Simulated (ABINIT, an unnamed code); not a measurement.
LiCl (Fm-3m), treated twice.

Symmetry: Fm-3m, No. 225, cubic system. Conventional cell: a = 5.143 Å, b = 5.143 Å, c = 5.143 Å, α = 90.00°, β = 90.00°, γ = 90.00°. Nearest to Li lie 6 Cl at 2.57 Å. Cl has 6 Li at 2.57 Å nearest. Farther neighbours and most contacts between anions are not listed.

```xyz
2
Lattice="0.0000 2.5715 2.5715 2.5715 0.0000 2.5715 2.5715 2.5715 0.0000" Properties=species:S:1:pos:R:3 pbc="T T T"
Li    0.0000    0.0000    0.0000
Cl    2.5715    2.5715    2.5715
```

The cell and positions come from the Crystallography Open Database and are kept as given unless a step says otherwise.

The first (ABINIT, G0W0 on PBE, norm-conserving files, 6×6×6 mesh, 256 bands, screening to 283 eV, Godby-Needs plasmon pole) moved the gap on the mesh from 6.28 eV to 9.03 eV.

Question: What gap does the second give (ABINIT, G0W0 on PBE, norm-conserving files, 6×6×6 mesh, 256 bands, screening to 283 eV, contour deformation)?

9.00 eV, that is −0.03 eV from the first. These two treatments agree here; that need not hold for other pole counts or grids.

In the G0W0 run levels were corrected at 1 k point alone, so a gap called «on the mesh» is the least over those, and an edge elsewhere would be missed.

Wall times in the study that this comes from, which may hold more runs than are used here (ABINIT, PBE, LiCl, 2 atoms, cutoff 33 Ha), all on 4 MPI ranks of Intel Xeon Platinum 8375C at 2.90GHz (Ice Lake), shared host:

| run | k-mesh | bands | screening cutoff | frequencies | wall time |
| --- | --- | --- | --- | --- | --- |
| SCF | 8×8×8 | – | – | – | 6.2 s |
| states at fixed density | 6×6×6 | 630 | – | – | 26 s |
| screening | 6×6×6 | 256 | 10.4 Ha | plasmon pole | 3.1 min |
| G0W0 self-energy | 6×6×6 | 256 | 10.4 Ha | plasmon pole | 33 s |
| screening | 6×6×6 | 256 | 10.4 Ha | – | 10 min |
| G0W0 self-energy | 6×6×6 | 256 | 10.4 Ha | contour deformation | 25 s |

Each time is that of one step. Some steps read the files of earlier runs, which need not all be listed here.

[Paths, hosts, dates, memory and timing lines, banners, echoed tables and standing remarks are left out of the program output.]

[Logs are printed without paths, hosts, clocks, repeated set-up lines and the standing remarks that a program may print on its own settings, such as how far it seeks lower states.]

[Runs of the session that timed out or met a known fault of the program may be left out.]

[Hosts, paths, dates, database ids (printed as entryN), source tags and the programs' standing remarks are cut or masked in the printed files.]

[G0W0 gaps are taken among the corrected bands and points alone; a level outside them can change the order at an edge.]

[Where the unnamed code stands beside ABINIT at settings called matched, ABINIT's density can come from a denser mesh and the files from another edition; pairs whose starting gaps differed by over 0.03 eV were left out, so agreement reads better than it is.]
